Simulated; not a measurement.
# The hydrogen interstitial H_i (bond centre, by O) in ZnO (P6_3mc) at charge 0, part 2 of 2

Aim: the structure, spin and electronic states of H_i (bond centre, by O) in ZnO (P6_3mc) with charge 0. The model is a cell of 72 host atoms with 1 H put in.

Plane-wave PAW DFT, r2SCAN and HSE06; relaxation and single points of a defect supercell.

So far: The structure; Geometry, r2SCAN.

**3. Single point on the relaxed structure**

Level of this step: plane-wave PAW DFT, r2SCAN; single point of a supercell; PAW set soft_1.

Defect states can disperse in a cell of this size, so the energy is taken again at a 2×2×2 shifted mesh, on the relaxed structure. This run also reports how far each state near the gap is spread, and the spin density at the nuclei.

The sampling is now a 2×2×2 shifted mesh.

Input file q0_M1.semi/input.yaml:

```yaml
crystal:
  checkpoint: "../q0_M1.relax.run"
  host: checkpoint
basis:
  ecutwfc: 500
  xc_grid: 2
hamiltonian:
  xc: r2scan
  pseudopotentials: { kind: paw, paw: { folder: soft_1 } }
kpoints:
  mp_grid: { grid: [2, 2, 2], shift: [0.5, 0.5, 0.5] }
magnetization:
  spin_polarized: true
  initial_magnetization: 1
  spin_locking: { lock_magnetization: hard }
scf:
  occupations: { method: fixed }
  max_iter: 100
output:
  forces: true
  charged_corrections:
    epsilon: [5.3, 5.3, 5.34]
    static_epsilon: [10.11, 10.11, 10.97]
    defect_position: [0.5, 0.333333, 0.470078]
  eigenvalues: true
  eigenstates: { localisation: true }
  efg: {}
checkpoint:
  read: "../q0_M1.relax.run"
  write: "../q0_M1.semi.run"
  compress: false
  write_wavefunctions: false
  write_every: 100000
```

The run is started by

```
$ dft run input.yaml --threads 32 --pin off --max-ram 84787MiB --backend cuda --events-out ev --progress --plain --runs-dir out --max-vram 78GiB
```

Numbers of over 12 decimals in the logs are rounded to 6 here.

The program printed:

```text
[...]
crystal.checkpoint: the structure is that of <dir>, a `relax` run, at its step 14: its result, under r2scan at a charge of 0 e; 73 atoms read, 0 with a starting moment; crystal.structure_sha256 for this input is
[...]
device memory: the entry about to start is reckoned to put 25.7 GiB on a device that reports 173.4 GiB free (of which the cap on the GPU budget leaves the run 78.0 GiB)
GPU FFT provider: cuFFT
GPU libraries: cuBLAS 13.8.1, cuFFT 12.4.0, cuSOLVER 12.3.2
GPU matrix products: emulated (plane waves: as basis.precision tells), large ones in fixed point in workspaces of 1.00 GiB
Crystal: 73 atoms, lattice volume = 850.248 Å³
Basis set: ecut = 500 eV, 21561 PW (Γ), exchange–correlation on 144×144×160 points (8 copies of the dense FFT grid, shifted against one another)
Bands: 398, of which v1, the nominal top of the filled ones, is band 325 counted from 1 (324 counted from 0)
Symmetry: 1 space group operations
[...]
k-points: 4 of 8 (time reversal used)
[...]
Stability of the state it starts from, as read at its close in the collinear treatment: not read, because the mixer in use, unlike msr1, does not test its closes by its own steps (another_mixer); its run was given moments
[...]
GPU buffer pool allocated for 414720 grid points (all kernels)
GPU transforms: local potential and band sums: pruned to the plane-wave sphere, on 72×72×80
[...]
SCF iter   9: F=-140231.960555 eV  HF=-140231.960555 eV  |Δ(HF+E_count)|=   2.18e-8  Δρ=1.67e-6 (↑1.67e-6 ↓1.59e-6)  dr2=5.95e-8  dr2_τ=7.22e-10  dr2_m=4.24e-10  M=1.000 μB ∫|m|=1.023 μB  Hψ=18061
SCF 1 converged in 9 iterations: F = -140231.960555 eV  dr2 = 5.95e-8
[...]
this state was not tested for a lower state beside it, because the mixer in use, unlike msr1, does not test its closes by its own steps (another_mixer; see scf.mixing.algorithm and scf.lower_state_search)
SCF converged after 9 iterations
Magnetization: 1.0000 μB (325.0000 up, 324.0000 down)
Absolute magnetization: 1.0378 μB (∫|ρ↑−ρ↓|, with the PAW one-centre terms)
[...]
Per-site moments (μB) at R_I (Å): [(0.00204743, 0.809767), (0.00181074, 0.810662), (0.013368, 0.783086), [... 6 left out ...]
Free energy (F): -140231.960555 eV
[...]
Internal energy: -140231.960555 eV  (E = F + TS)
E sigma→0 (E₀):  -140231.960555 eV
Fermi energy:    9.196184 (↑ 9.466646, ↓ 6.893990) eV
[...]
--- Forces (eV/Å), atoms counted from 1 ---
  atom   1  Zn    -0.01354982    -0.00026252    -0.00678538
  atom   2  Zn     0.00586167    -0.00554462     0.00576697
  atom   3  O      0.02445441     0.01150114     0.00745225
  [... 3 atoms left out ...]
  [... 67 more lines of this table ...]
  max |Σ_I F_I| component: 3.82e-3 eV/Å
--- PAW observables at the nuclei: V_zz in 10²¹ V/m², potentials from the cell's mean, atoms counted from 1 ---
  [... 4 lines on atoms farther from the defect left out ...]
  atom   3  O  V_zz =    +2.735329   η = 0.1199   by run symmetry: allowed
            electrostatic potential = -623.712846 V   contact ρ = 2156.039914 e/Å³   contact ρ_s (e/Å³): all electrons +0.637746, valence +0.629402
  [... 140 more lines of this table ...]
--- Band table (eV; the first three rows and the last of 8) ---
[...]
```

The job ended after 9.4 s (1 × NVIDIA GB200 with 32 threads of Arm Neoverse V2, shared host; peak memory 2.2 GiB; 2.1 min of CPU time).

Under r2SCAN at a 2×2×2 shifted mesh the largest force component on this structure is 0.06 eV/Å.

States next to the filling edge at the first k-point, on the run's own zero (eigenstates.tsv). The participation number counts the atoms that a state is spread over, of 73; bands count from 0.

```
spin  band  energy (eV)  occupation  participation  largest share on  share
down   318        6.480        1.00           51.8               O12   0.04
down   319        6.544        1.00           48.5               O12   0.03
down   320        6.553        1.00           51.9               O39   0.04
down   321        6.561        1.00           54.9               O31   0.04
down   322        6.689        1.00           57.8               O51   0.03
down   323        6.770        1.00           54.3               O23   0.03
down   324        9.511        0.00           70.1              Zn30   0.03
down   325       10.312        0.00           52.4              Zn30   0.05
down   326       10.451        0.00           59.7              Zn45   0.03
down   327       10.669        0.00           69.0               H73   0.02
down   328       11.272        0.00           55.7              Zn30   0.03
  up   319        6.527        1.00           48.3               O12   0.03
  up   320        6.535        1.00           52.0               O44   0.04
  up   321        6.543        1.00           54.8               O31   0.04
  up   322        6.672        1.00           57.8               O51   0.03
  up   323        6.753        1.00           54.2               O23   0.03
  up   324        9.467        1.00           69.7              Zn30   0.03
  up   325       10.264        0.00           51.8              Zn30   0.05
  up   326       10.412        0.00           59.7              Zn45   0.03
  up   327       10.628        0.00           68.7               H73   0.02
  up   328       11.229        0.00           55.6              Zn30   0.03
  up   329       11.340        0.00           58.7               O55   0.03
```

The largest moments in the atoms' spheres: O3 0.01, O27 0.01, O32 0.01, O19 0.01, O24 0.01, O51 0.01 μB.

Contact couplings A = (2/3) μ0 ge μB gN μN ρs / (2S h), for each element's most abundant magnetic isotope:

```
atom  isotope  distance from the centre (Å)  contact spin density (e/Å³)  A (MHz)
Zn30     67Zn                          1.71                         1.47     61.2
  O3      17O                          2.52                        0.638    -57.3
 O27      17O                          2.51                        0.632    -56.7
 O32      17O                          2.60                        0.612    -54.9
 O19      17O                          4.68                        0.508    -45.6
 O48      17O                          4.66                        0.506    -45.5
 O24      17O                          4.66                        0.495    -44.5
 O40      17O                          3.36                        0.475    -42.7
 O11      17O                          3.37                        0.458    -41.1
 O64      17O                          3.37                        0.452    -40.6
```

**4. Relaxation, HSE06**

A change of functional changes the forces, most of all where a carrier localises, so the structure is relaxed again under HSE06.

The sampling is now one point at (¼, ¼, ¼).

Input file q0_M1.hrelax/input.yaml:

```yaml
crystal:
  checkpoint: "../q0_M1.relax.run"
  host: checkpoint
basis:
  ecutwfc: 420
  xc_grid: 2
hamiltonian:
  xc: hse06
  pseudopotentials: { kind: paw, paw: { folder: soft_1 } }
kpoints:
  mp_grid: { grid: [1, 1, 1], shift: [0.25, 0.25, 0.25] }
magnetization:
  spin_polarized: true
  initial_magnetization: 1
  spin_locking: { lock_magnetization: hard }
scf:
  occupations: { method: fixed }
  max_iter: 100
output:
  forces: true
  charged_corrections:
    epsilon: [5.3, 5.3, 5.34]
    static_epsilon: [10.11, 10.11, 10.97]
    defect_position: [0.5, 0.333333, 0.470078]
relax:
  f_tol: 0.03
  max_steps: 40
  escape_saddle: false
checkpoint:
  write: "../q0_M1.hrelax.run"
  compress: false
  write_wavefunctions: true
  write_every: 100000
```

The program printed:

```text
[...]
Warning: kpoints.mp_grid.shift: disabling space-group detection — at a shift other than 0 and half a step a hybrid functional's run that is held to the crystal's symmetry can end above its lowest state, and by default nothing tells of it, so the full k-mesh [...]
[...]
exact exchange: scf.exx.singularity resolves to wigner_seitz, which cuts the screened interaction at the faces of the exchange supercell's Wigner-Seitz cell, so that each pair interacts once, at the shortest of its separations (the periodic images that this [...]
[...]
davidson cushion auto → on  (no smearing: the cushion is to keep the highest requested band from converging to the state above it; pin scf.eigensolver.cushion to override)
[...]
Crystal: 73 atoms, lattice volume = 850.248 Å³
Basis set: ecut = 420 eV, 16571 PW (Γ), exchange–correlation on 144×144×144 points (8 copies of the dense FFT grid, shifted against one another)
[...]
Free energy (F): -139936.080034 eV
[...]
Internal energy: -139936.080034 eV  (E = F + TS)
E sigma→0 (E₀):  -139936.080034 eV
Fermi energy:    9.544092 (↑ 9.544092, ↓ 5.813749) eV
[...]
--- Forces (eV/Å), atoms counted from 1 ---
  atom   1  Zn    -0.00288620    -0.00151173    -0.00241965
  atom   2  Zn     0.00100418    -0.00142872    -0.00304661
  atom   3  O      0.00171473     0.00017629     0.00130637
  [... 3 atoms left out ...]
  [... 67 more lines of this table ...]
  max |Σ_I F_I| component: 8.63e-4 eV/Å
--- Band table (eV) ---
[...]
guard bands above this table: 37 of the run's 398 bands. The solve was not asked for them (output.publish_guard_bands: true or output.eigenvalues: true publishes all)
--- Relaxed structure (3 steps of the walk, 3 accepted, 0 SCFs on fresh bases) ---
  F+E_penalty+E_count = -139936.08003440 eV   max|allowed force component| = 2.888e-2 eV/Å
  atoms:
    - { symbol: Zn, position: [0.224843, 0.113828, 0.249621] }
    - { symbol: Zn, position: [0.110494, 0.223865, 0.002690] }
    - { symbol: O, position: [0.219964, 0.107806, 0.440996] }
    [... 3 atoms left out ...]
  [... 67 more lines of this table ...]
[key lines of the parts left out:]
Magnetization: 1.0000 μB (325.0000 up, 324.0000 down)
```

Run time: 27 s. Hardware: 1 × NVIDIA GB200 with 32 threads; peak memory 2.8 GiB.

Relaxation path:

```
step  energy less that of the first step (eV)  largest force component (eV/Å)
   1                                   0.0000                          0.3430
   2                                  -0.0019                          0.0949
   3                                  -0.0024                          0.0289
```

The atoms that moved most (Å):

```
atom     dx      dy      dz  length
 H73  0.000   0.002  -0.022   0.022
 O35  0.000  -0.004  -0.003   0.005
```

The largest force component ends at 0.0289 eV/Å, within the tolerance of 0.03 eV/Å. The energy fell by 0.00 eV.

Neighbours of H73 at the end:

```
atom  distance (Å)
 O35         0.960
Zn30         2.029
Zn33         2.299
Zn62         2.533
Zn38         2.539
 O27         2.616
  O3         2.633
 O28         2.715
```

**5. Single point on the relaxed structure**

This run also reports how far each state near the gap is spread, and the spin density at the nuclei.

Input file q0_M1.hyb/input.yaml:

```yaml
crystal:
  checkpoint: "../q0_M1.hrelax.run"
  host: checkpoint
basis:
  ecutwfc: 420
  xc_grid: 2
hamiltonian:
  xc: hse06
  pseudopotentials: { kind: paw, paw: { folder: soft_1 } }
kpoints:
  mp_grid: { grid: [1, 1, 1], shift: [0.25, 0.25, 0.25] }
magnetization:
  spin_polarized: true
  initial_magnetization: 1
  spin_locking: { lock_magnetization: hard }
scf:
  occupations: { method: fixed }
  max_iter: 100
output:
  forces: true
  charged_corrections:
    epsilon: [5.3, 5.3, 5.34]
    static_epsilon: [10.11, 10.11, 10.97]
    defect_position: [0.5, 0.333333, 0.470078]
  eigenvalues: true
  eigenstates: { localisation: true }
  efg: {}
checkpoint:
  read: "../q0_M1.hrelax.run"
  write: "../q0_M1.hyb.run"
  compress: false
  write_wavefunctions: false
  write_every: 100000
```

The program printed:

```text
[...]
GPU FFT provider: cuFFT
GPU libraries: cuBLAS 13.8.1, cuFFT 12.4.0, cuSOLVER 12.3.2
[...]
Crystal: 73 atoms, lattice volume = 850.248 Å³
Basis set: ecut = 420 eV, 16571 PW (Γ), exchange–correlation on 144×144×144 points (8 copies of the dense FFT grid, shifted against one another)
Bands: 398, of which v1, the nominal top of the filled ones, is band 325 counted from 1 (324 counted from 0)
Symmetry: 1 space group operations
k-points: 1
[...]
GPU buffer pool allocated for 373248 grid points (all kernels)
[...]
Exchange kernel: α = 0.2500, screened, ω = 0.2079 Å⁻¹, Wigner–Seitz truncation, v(0) = 881.5643 eV·Å³, q-mesh 1×1×1, nearest image of the exchange supercell L = 9.70 Å, pair-density grid 45×45×50, without the augmentation charges, whose exchange is taken in [...]
Frozen-core exchange: fock
[...]
Magnetization: 1.0000 μB (325.0000 up, 324.0000 down)
Absolute magnetization: 1.0733 μB (∫|ρ↑−ρ↓|, with the PAW one-centre terms)
[...]
Per-site moments (μB) at R_I (Å): [(0.00198963, 0.810033), (0.00152234, 0.810684), (0.012184, 0.782305), [... 6 left out ...]
Free energy (F): -139936.080034 eV
[...]
Internal energy: -139936.080034 eV  (E = F + TS)
E sigma→0 (E₀):  -139936.080034 eV
Fermi energy:    9.544091 (↑ 9.544091, ↓ 5.813750) eV
[...]
--- Forces (eV/Å), atoms counted from 1 ---
  atom   1  Zn    -0.00300462    -0.00143485    -0.00187591
  atom   2  Zn     0.00123864    -0.00141371    -0.00313086
  atom   3  O      0.00190305     0.00020757     0.00144916
  [... 3 atoms left out ...]
  [... 67 more lines of this table ...]
  max |Σ_I F_I| component: 2.95e-5 eV/Å
[...]
atom   3  O  V_zz =    +2.665047   η = 0.1622   by run symmetry: not_imposed
[...]
--- Band table (eV) ---
[...]
```

Run time: 19 s. Hardware: 1 × NVIDIA GB200 with 32 threads; peak memory 2.9 GiB.

Under HSE06 at one point at (¼, ¼, ¼), the highest filled state is spin up, spread over 69 of 73 atoms, and the lowest empty one, 0.32 eV above it, is spin down, spread over 70 of 73 atoms.

The largest moments in the atoms' spheres: O3 0.01, O32 0.01, O27 0.01, O19 0.01, O64 0.01, O59 0.01 μB.

Contact couplings A = (2/3) μ0 ge μB gN μN ρs / (2S h), for each element's most abundant magnetic isotope:

```
atom  isotope  distance from the centre (Å)  contact spin density (e/Å³)  A (MHz)
Zn30     67Zn                          1.71                         1.71     71.0
  O3      17O                          2.51                        0.775    -69.6
 O27      17O                          2.51                        0.751    -67.4
 O32      17O                          2.60                        0.688    -61.8
 O48      17O                          4.66                        0.574    -51.5
```

**6. Outcome**

| Property | Result |
| --- | --- |
| charge | 0 |
| total moment | 1.00 μB, locked in the input |
| energy gained in the first finished relaxation of this state as set up | 7.70 eV, from the start as set up |
| largest displacement from the places given at the start (HSE06) | 0.73 Å, counted against the far atoms |
| neighbours of H73 (HSE06) | O 0.96, Zn 2.03, Zn 2.30, Zn 2.53, Zn 2.54, O 2.62, O 2.63 Å |
| states at the filling edge (r2SCAN, 2×2×2 shifted mesh) | highest filled above lowest empty |
| largest moment in an atom's sphere (r2SCAN, 2×2×2 shifted mesh) | 0.01 μB on O3, 2.5 Å from the centre; 2 others come within a tenth of that |
| highest filled state at the first k-point (HSE06, one point at (¼, ¼, ¼)) | spin up, spread over 69 of 73 atoms |
| lowest empty state at the first k-point (HSE06, one point at (¼, ¼, ¼)) | 0.32 eV above it, spin down, spread over 70 of 73 atoms |
| largest moment in an atom's sphere (HSE06, one point at (¼, ¼, ¼)) | 0.01 μB on O3, 2.5 Å from the centre; 2 others come within a tenth of that |

**Reading.** At charge 0 the cell relaxes by 7.70 eV from its start (a figure that depends in part on that start) in its first finished relaxation; after the last one (HSE06) atoms stand up to 0.73 Å from the places given at the start; at the first k-point (HSE06, one point at (¼, ¼, ¼)) the highest filled state is spread over 69 of 73 atoms and the lowest empty one lies 0.32 eV above it. The energy fell by 7.695 eV from the randomly displaced start; against the sites as typed, Zn30 ends farthest off, by 0.73 Å, once the mean shift is taken out. Under r2SCAN at a 2×2×2 shifted mesh, the highest filled level lies above the lowest empty one, over k-points or spin channels, which fixed occupations don't describe. Under r2SCAN at a 2×2×2 shifted mesh, the place-levels run that reads this state adds a band-filling term of -0.79 eV, which it does where it finds carriers beyond a band edge of the host. Under r2SCAN the spin or a carrier reads as spread out; as far as it is, those hyperfine couplings shrink as the cell grows and aren't those of a centre alone. Under HSE06, from the first step to the last the energy fell by 0.002 eV, and the largest move was 0.022 Å (H73). Under HSE06 the spin or a carrier reads as spread out; as far as it is, those hyperfine couplings shrink as the cell grows and aren't those of a centre alone. Limits (HSE06 results): one k-point off the zone centre stands for the whole zone.

[Logs are printed without paths, hosts, clocks, repeated set-up lines and the standing remarks that a program may print on its own settings, such as how far it seeks lower states.]

[Hosts, paths, dates, database ids (printed as entryN), source tags and the programs' standing remarks are cut or masked in the printed files.]

[A defect's name tells the site on which it was built; relaxed atoms can leave that site.]

[For some hosts the program warned that the k-mesh of the response run may be too coarse for force constants and the static dielectric constant; such warnings are not shown here.]
